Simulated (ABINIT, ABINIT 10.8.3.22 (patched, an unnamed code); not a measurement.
## Be2C (Fm-3m): G0W0 on several meshes in ABINIT

How does the mesh move the gap of Be2C (Fm-3m)?

Program: ABINIT 10.8.3.22 (patched build). Level of theory: PBE and many-body steps on it, plane waves. Results are calculated unless marked as measured.

The database entry behind the starting cell differs from later determinations by our own check (0.1 to 0.3 % short, probably kX units), so it need not match the best structure at ambient conditions.

## (1) The structure

It takes space group Fm-3m (No. 225, cubic). The conventional cell has a = 4.330 Å, b = 4.330 Å, c = 4.330 Å, α = 90.00°, β = 90.00°, γ = 90.00°. Be has 4 C at 1.87 Å nearest. Nearest to C lie 8 Be at 1.87 Å. Farther neighbours are not listed.

Structure file:

```cif
data_structure
_symmetry_space_group_name_H-M 'P 1'
_symmetry_Int_Tables_number 1
_cell_length_a 3.0618
_cell_length_b 3.0618
_cell_length_c 3.0618
_cell_angle_alpha 60.000
_cell_angle_beta 60.000
_cell_angle_gamma 60.000
_cell_volume 20.30
loop_
_atom_site_label
_atom_site_type_symbol
_atom_site_fract_x
_atom_site_fract_y
_atom_site_fract_z
_atom_site_occupancy
Be1 Be 0.25000 0.25000 0.25000 1
Be2 Be 0.75000 0.75000 0.75000 1
C3 C 0.00000 0.00000 0.00000 1
```

The cell and positions come from the Crystallography Open Database and are kept as given unless a step says otherwise.

## (2) Empty states on the mesh, 4×4×4 mesh, 72 bands

This step: ABINIT 10.8.3.22 (patched build); DFT, PBE, plane waves, norm-conserving pseudopotentials.

The sums over transitions need many empty states on a uniform mesh; this step solves for them.

Contents of run.abi:

```
acell 3*1.0 Angstrom
rprim 
  -0.000000000000 2.165000000000 2.165000000000
  2.165000000000 0.000000000000 2.165000000000
  2.165000000000 2.165000000000 -0.000000000000
ntypat 2
znucl 4 6
natom 3
typat 1 1 2
xred 
  0.250000000000 0.250000000000 0.250000000000
  0.750000000000 0.750000000000 0.750000000000
  0.000000000000 0.000000000000 0.000000000000
pp_dirpath "pseudos"
pseudos "Be.upf, C.upf"
ecut 38
ngkpt 4 4 4
nshiftk 1
shiftk 0 0 0
kptopt 1
chksymbreak 0
iscf -2
irdden 1
istwfk *1
nband 72
nbdbuf 6
tolwfr 1e-09
nstep 60
prtvol 0
indata_prefix "in"
outdata_prefix "out"
tmpdata_prefix "tmp"
```

On the command line:

```bash
$ abinit run.abi > log
```

Numbers of over 12 decimals in the logs are rounded to 6 here.

The program printed:

```text
.Version 10.8.3.22 of ABINIT. v10.8.2 released Aug 2026.

 Symmetries : space group Fm -3 m (#225); Bravais cF (face-center cubic)
[... echo of the input left out ...]
== DATASET  1 ==================================================================
-   mpi_nproc: 1, omp_nthreads: -1 (-1 if OMP is not activated)

--- !DatasetInfo
iteration_state: {dtset: 1, }
dimensions: {natom: 3, nkpt: 8, mband: 72, nsppol: 1, nspinor: 1, nspden: 1, mpw: 1540, }
cutoff_energies: {ecut:  38.0, pawecutdg:  -1.0, }
[...]
3.17327    3.17327    3.17672    3.72309    3.93091    4.09955    4.09955    4.09955
   4.28677    4.28677    4.42579    4.42579    4.42579    4.67263    4.67263    4.67745
 prteigrs : prtvol=0 or 1, do not print more k-points.

== END DATASET(S) ==============================================================
================================================================================

 -outvars: echo values of variables after computation  --------
            nband          72
             nkpt           8
          spgroup         225
 [... the other variables as echoed above ...]

 Calculation completed.
```

The job ended after 17 s (1 MPI rank of Arm Neoverse V1, shared host; peak memory 0.07 GiB).

Numbers from this step:

| Item | Value |
| --- | --- |
| gap | 1.174 eV |
| k of the valence top | 0, 0, 0 |
| k of the conduction bottom | 0.5, 0.5, 0 |
| least direct gap | 4.172 eV |
| k points computed | 8 |
| lowest point of the top converged band, above the valence top | 102.4375 eV |

On this mesh the gap is 1.174 eV.

The density comes from a self-consistent run that is not shown.

## (3) Screening, 4×4×4 mesh, 30 bands, screening to 141.5 eV

The RPA dielectric matrix is built and inverted for each q.

This step: RPA screening on PBE, plane waves, norm-conserving pseudopotentials.

run.abi, as its differences from that of step 2:

```diff
@@ -21,10 +21,11 @@
 chksymbreak 0
-iscf -2
-irdden 1
 istwfk *1
-nband 72
-nbdbuf 6
-tolwfr 1e-09
-nstep 60
-prtvol 0
+occopt 1
+irdwfk 1
+optdriver 3
+nband 30
+ecuteps 5.2
+inclvkb 2
+awtr 1
+symchi 1
 indata_prefix "in"
```

On the command line:

```bash
$ abinit run.abi > log
```

The program printed:

```text
.Version 10.8.3.22 of ABINIT. v10.8.2 released Aug 2026.

 Symmetries : space group Fm -3 m (#225); Bravais cF (face-center cubic)
[... echo of the input left out ...]
== DATASET  1 ==================================================================
-   mpi_nproc: 1, omp_nthreads: -1 (-1 if OMP is not activated)

--- !DatasetInfo
iteration_state: {dtset: 1, }
dimensions: {natom: 3, nkpt: 8, mband: 30, nsppol: 1, nspinor: 1, nspden: 1, mpw: 1540, }
cutoff_energies: {ecut:  38.0, pawecutdg:  -1.0, }
electrons: {nelect:   1.20000000E+01, charge:   0.00000000E+00, occopt:   1.00000000E+00, tsmear:   1.00000000E-02, }

 SCREENING: Calculation of the susceptibility and dielectric matrices

 Based on a program developped by R.W. Godby, V. Olevano, G. Onida, and L. Reining.
 Incorporated in ABINIT by V. Olevano, G.-M. Rignanese, and M. Torrent.
.Using double precision arithmetic ; gwpc =  8

[... cell and pseudopotentials left out ...]
--------------------------------------------------------------------------------

 ==== K-mesh for the wavefunctions ====
 Number of points in the irreducible wedge :     8
[... list of points left out ...]
 Together with 48 symmetry operations and time-reversal symmetry
 yields    64 points in the full Brillouin Zone.

 ==== Q-mesh for the screening function ====
 Number of points in the irreducible wedge :     8
[... list of points left out ...]
 Together with 48 symmetry operations and time-reversal symmetry
 yields    64 points in the full Brillouin Zone.

 setmesh: FFT mesh size selected  =    24x   24x   24
          total number of points  =        13824

 vcoul_init : cutoff-mode = AUXILIARY_FUNCTION
 q-points for optical limit:   1
     1)      0.000010    0.000020    0.000030

- screening: taking advantage of time-reversal symmetry
- Maximum band index for partially occupied states nbvw = 6
- Remaining bands to be divided among processors   nbcw = 24
- Number of bands treated by each node ~24

 Number of electrons calculated from density =   12.0000; Expected =   12.0000
 average of density, n =  0.087616
 r_s =    1.3967
 omega_plasma =   28.5526 [eV]

 calculating chi0 at frequencies [eV] :
  1    0.000000E+00    0.000000E+00
  2    0.000000E+00    2.855263E+01

--------------------------------------------------------------------------------
  q-point number  1        q = ( 0.000000, 0.000000, 0.000000) [r.l.u.]
--------------------------------------------------------------------------------
[... chi0 elements left out ...]
 For q-point:  0.000010 0.000020 0.000030
  dielectric constant =   8.2592
  dielectric constant without local fields =   9.0163

  Average fulfillment of the sum rule on Im[epsilon] for q-point    1 :     51.53  [%]
[... wings left out ...]
  q-point number  2        q = ( 0.250000, 0.000000, 0.000000) [r.l.u.]
--------------------------------------------------------------------------------
[... chi0 elements left out ...]
  Average fulfillment of the sum rule on Im[epsilon] for q-point    2 :     71.07  [%]

 [... 6 further q-points ...]
```

Elapsed: 6 s, on 1 MPI rank; peak memory 0.12 GiB.

This step gave:

- ε∞ with local fields, on this mesh, along the program's q direction: 8.259
- the same without local fields: 9.016
- plasma frequency: 28.55 eV
- plane waves in the screening matrix: 65

Local fields lower ε∞ by 8 %. On a Γ-centred mesh this coarse the value itself is usually too large, while a short band sum pulls it down.

## (4) 4×4×4

The self-energy is evaluated for the states that the input lists, and the levels follow from it, in one-shot runs by the linearised quasiparticle equation.

This step: G0W0 on PBE, plane waves, norm-conserving pseudopotentials.

run.abi, as its differences from that of step 3:

```diff
@@ -24,8 +24,17 @@
 irdwfk 1
-optdriver 3
+optdriver 4
 nband 30
+gwcalctyp 0
+ecutsigx 38
+symsigma 1
+nkptgw 2
+kptgw 
+  0.0000000000 0.0000000000 0.0000000000
+  0.5000000000 0.5000000000 0.0000000000
+bdgw 
+  4 9
+  5 8
 ecuteps 5.2
-inclvkb 2
-awtr 1
-symchi 1
+irdscr 1
+ppmodel 1
 indata_prefix "in"
```

On the command line:

```bash
$ abinit run.abi > log
```

The program printed:

```text
.Version 10.8.3.22 of ABINIT. v10.8.2 released Aug 2026.

 Symmetries : space group Fm -3 m (#225); Bravais cF (face-center cubic)
[... echo of the input left out ...]
== DATASET  1 ==================================================================
-   mpi_nproc: 1, omp_nthreads: -1 (-1 if OMP is not activated)

--- !DatasetInfo
iteration_state: {dtset: 1, }
dimensions: {natom: 3, nkpt: 8, mband: 30, nsppol: 1, nspinor: 1, nspden: 1, mpw: 1540, }
cutoff_energies: {ecut:  38.0, pawecutdg:  -1.0, }
electrons: {nelect:   1.20000000E+01, charge:   0.00000000E+00, occopt:   1.00000000E+00, tsmear:   1.00000000E-02, }

 SIGMA: Calculation of the GW corrections

 Based on a program developped by R.W. Godby, V. Olevano, G. Onida, and L. Reining.
 Incorporated in ABINIT by V. Olevano, G.-M. Rignanese, and M. Torrent.
.Using double precision arithmetic ; gwpc =  8

[... cell and pseudopotentials left out ...]
--------------------------------------------------------------------------------

 ==== K-mesh for the wavefunctions ====
 Number of points in the irreducible wedge :     8
[... list of points left out ...]
 Together with 48 symmetry operations and time-reversal symmetry
 yields    64 points in the full Brillouin Zone.

 ==== Q-mesh for screening function ====
 Number of points in the irreducible wedge :     8
[... list of points left out ...]
 Together with 48 symmetry operations and time-reversal symmetry
 yields    64 points in the full Brillouin Zone.

 vcoul_init : cutoff-mode = AUXILIARY_FUNCTION
 q-points for optical limit:   1
     1)      0.000010    0.000020    0.000030
 setmesh: FFT mesh size selected  =    36x   36x   36
          total number of points  =        46656

 Number of electrons calculated from density =   12.0000; Expected =   12.0000
 average of density, n =  0.087616
 r_s =    1.3967
 omega_plasma =   28.5526 [eV]

 === KS Band Gaps ===
  >>>> For spin  1
   Minimum direct gap =   4.1717 [eV], located at k-point      :   0.0000  0.0000  0.0000
   Fundamental gap    =   1.1744 [eV], Top of valence bands at :   0.0000  0.0000  0.0000
                                       Bottom of conduction at :   0.5000  0.5000  0.0000
 SIGMA fundamental parameters:
 PLASMON POLE MODEL  1
 number of plane-waves for SigmaX                 1471
 number of plane-waves for SigmaC and W             65
 number of plane-waves for wavefunctions          1471
 number of bands                                    30
 number of independent spin polarizations            1
 number of spinorial components                      1
 number of k-points in IBZ                           8
 number of q-points in IBZ                           8
 number of symmetry operations                      48
 number of k-points in BZ                           64
 number of q-points in BZ                           64
 number of frequencies for dSigma/dE                 9
 frequency step for dSigma/dE [eV]                0.25
 number of omega for Sigma on real axis              0
 max omega for Sigma on real axis  [eV]           0.00
 zcut for avoiding poles [eV]                     0.10

 EPSILON^-1 parameters (SCR file):
 dimension of the eps^-1 matrix on file             65
 dimension of the eps^-1 matrix used                65
 number of plane-waves for wavefunctions          1471
 number of bands                                    30
 number of q-points in IBZ                           8
 number of frequencies                               2
 number of real frequencies                          1
 number of imag frequencies                          1

 matrix elements of self-energy operator (all in [eV])

 Perturbative Calculation

--- !SelfEnergy_ee
iteration_state: {dtset: 1, }
kpoint     : [   0.000,    0.000,    0.000, ]
spin       : 1
KS_gap     :    4.172
QP_gap     :    5.106
Delta_QP_KS:    0.934
data: !SigmaeeData |
     Band     E0 <VxcDFT>   SigX SigC(E0)      Z dSigC/dE  Sig(E)    E-E0       E
        4   8.015 -15.028 -17.183   2.243   0.806  -0.240 -14.958   0.071   8.085
        5   8.015 -15.028 -17.183   2.243   0.806  -0.240 -14.958   0.071   8.085
        6   8.015 -15.028 -17.183   2.243   0.806  -0.240 -14.958   0.071   8.085
        7  12.187 -11.931  -6.659  -4.057   0.827  -0.209 -10.926   1.005  13.192
        8  12.187 -11.931  -6.659  -4.057   0.827  -0.209 -10.926   1.005  13.192
        9  12.187 -11.931  -6.659  -4.057   0.827  -0.209 -10.926   1.005  13.192

--- !SelfEnergy_ee
iteration_state: {dtset: 1, }
kpoint     : [   0.500,    0.500,    0.000, ]
spin       : 1
KS_gap     :    5.895
QP_gap     :    6.826
Delta_QP_KS:    0.931
data: !SigmaeeData |
     Band     E0 <VxcDFT>   SigX SigC(E0)      Z dSigC/dE  Sig(E)    E-E0       E
        5   3.294 -13.356 -17.222   3.372   0.791  -0.264 -13.747  -0.391   2.903
        6   3.294 -13.356 -17.222   3.372   0.791  -0.264 -13.747  -0.391   2.903
        7   9.189 -11.110  -6.719  -3.739   0.828  -0.208 -10.570   0.540   9.729
        8  13.803 -12.523  -6.887  -4.485   0.821  -0.218 -11.578   0.945  14.747

== END DATASET(S) ==============================================================
================================================================================

 -outvars: echo values of variables after computation  --------
           etotal      0.0000000000E+00
            nband          30
             nkpt           8
          spgroup         225
 [... the other variables as echoed above ...]

 Calculation completed.
```

Wall time 3 s (1 MPI rank); peak memory 0.13 GiB.

This step gave:

```
G0W0 gap on the points computed              : 1.644 eV
starting gap on the mesh                     : 1.174 eV
k of the valence top                         : 0, 0, 0
k of the conduction bottom                   : 0.5, 0.5, 0
Z at the valence top                         : 0.806
Z at the conduction bottom                   : 0.828
least direct G0W0 gap on the computed points : 5.107 eV
```

The gap on the mesh goes from 1.17 eV to 1.64 eV, a correction of +0.47 eV.

## (5) Empty states on the mesh, 6×6×6 mesh, 34 bands

This step: DFT, PBE, plane waves, norm-conserving pseudopotentials.

run.abi, as its differences from that of step 4:

```diff
@@ -16,3 +16,3 @@
 ecut 38
-ngkpt 4 4 4
+ngkpt 6 6 6
 nshiftk 1
@@ -21,20 +21,10 @@
 chksymbreak 0
+iscf -2
+irdden 1
 istwfk *1
-occopt 1
-irdwfk 1
-optdriver 4
-nband 30
-gwcalctyp 0
-ecutsigx 38
-symsigma 1
-nkptgw 2
-kptgw 
-  0.0000000000 0.0000000000 0.0000000000
-  0.5000000000 0.5000000000 0.0000000000
-bdgw 
-  4 9
-  5 8
-ecuteps 5.2
-irdscr 1
-ppmodel 1
+nband 34
+nbdbuf 4
+tolwfr 1e-09
+nstep 60
+prtvol 0
 indata_prefix "in"
```

On the command line:

```bash
$ abinit run.abi > log
```

The program printed:

```text
.Version 10.8.3.22 of ABINIT. v10.8.2 released Aug 2026.

 Symmetries : space group Fm -3 m (#225); Bravais cF (face-center cubic)
[... echo of the input left out ...]
== DATASET  1 ==================================================================
-   mpi_nproc: 1, omp_nthreads: -1 (-1 if OMP is not activated)

--- !DatasetInfo
iteration_state: {dtset: 1, }
dimensions: {natom: 3, nkpt: 16, mband: 34, nsppol: 1, nspinor: 1, nspden: 1, mpw: 1544, }
cutoff_energies: {ecut:  38.0, pawecutdg:  -1.0, }
[...]
1.22410    1.36942    1.36942    1.36942    1.94536    1.94536    1.94536    2.05658
   2.05658    2.10709    2.10709    2.10709    2.28872    2.28872    2.28872    2.31159
   2.31159    2.31159
 prteigrs : prtvol=0 or 1, do not print more k-points.

== END DATASET(S) ==============================================================
================================================================================

 -outvars: echo values of variables after computation  --------
            nband          34
             nkpt          16
          spgroup         225
 [... the other variables as echoed above ...]

 Calculation completed.
```

Wall time 14 s (1 MPI rank); peak memory 0.07 GiB.

Numbers from this step:

| Quantity | Value |
| --- | --- |
| gap | 1.174 eV |
| k of the valence top | 0, 0, 0 |
| k of the conduction bottom | 0.5, 0.5, 0 |
| least direct gap | 4.172 eV |
| k points computed | 16 |
| lowest point of the top converged band, above the valence top | 47.99 eV |

On this mesh the gap is 1.174 eV.

(Part 1 of 2 ends here.)

[Paths, hosts, dates, memory and timing lines, banners, echoed tables and standing remarks are left out of the program output.]

[Logs are printed without paths, hosts, clocks, repeated set-up lines and the standing remarks that a program may print on its own settings, such as how far it seeks lower states.]

[Runs of the session that timed out or met a known fault of the program may be left out.]

[Hosts, paths, dates, database ids (printed as entryN), source tags and the programs' standing remarks are cut or masked in the printed files.]

[G0W0 gaps are taken among the corrected bands and points alone; a level outside them can change the order at an edge.]

[Where the unnamed code stands beside ABINIT at settings called matched, ABINIT's density can come from a denser mesh and the files from another edition; pairs whose starting gaps differed by over 0.03 eV were left out, so agreement reads better than it is.]
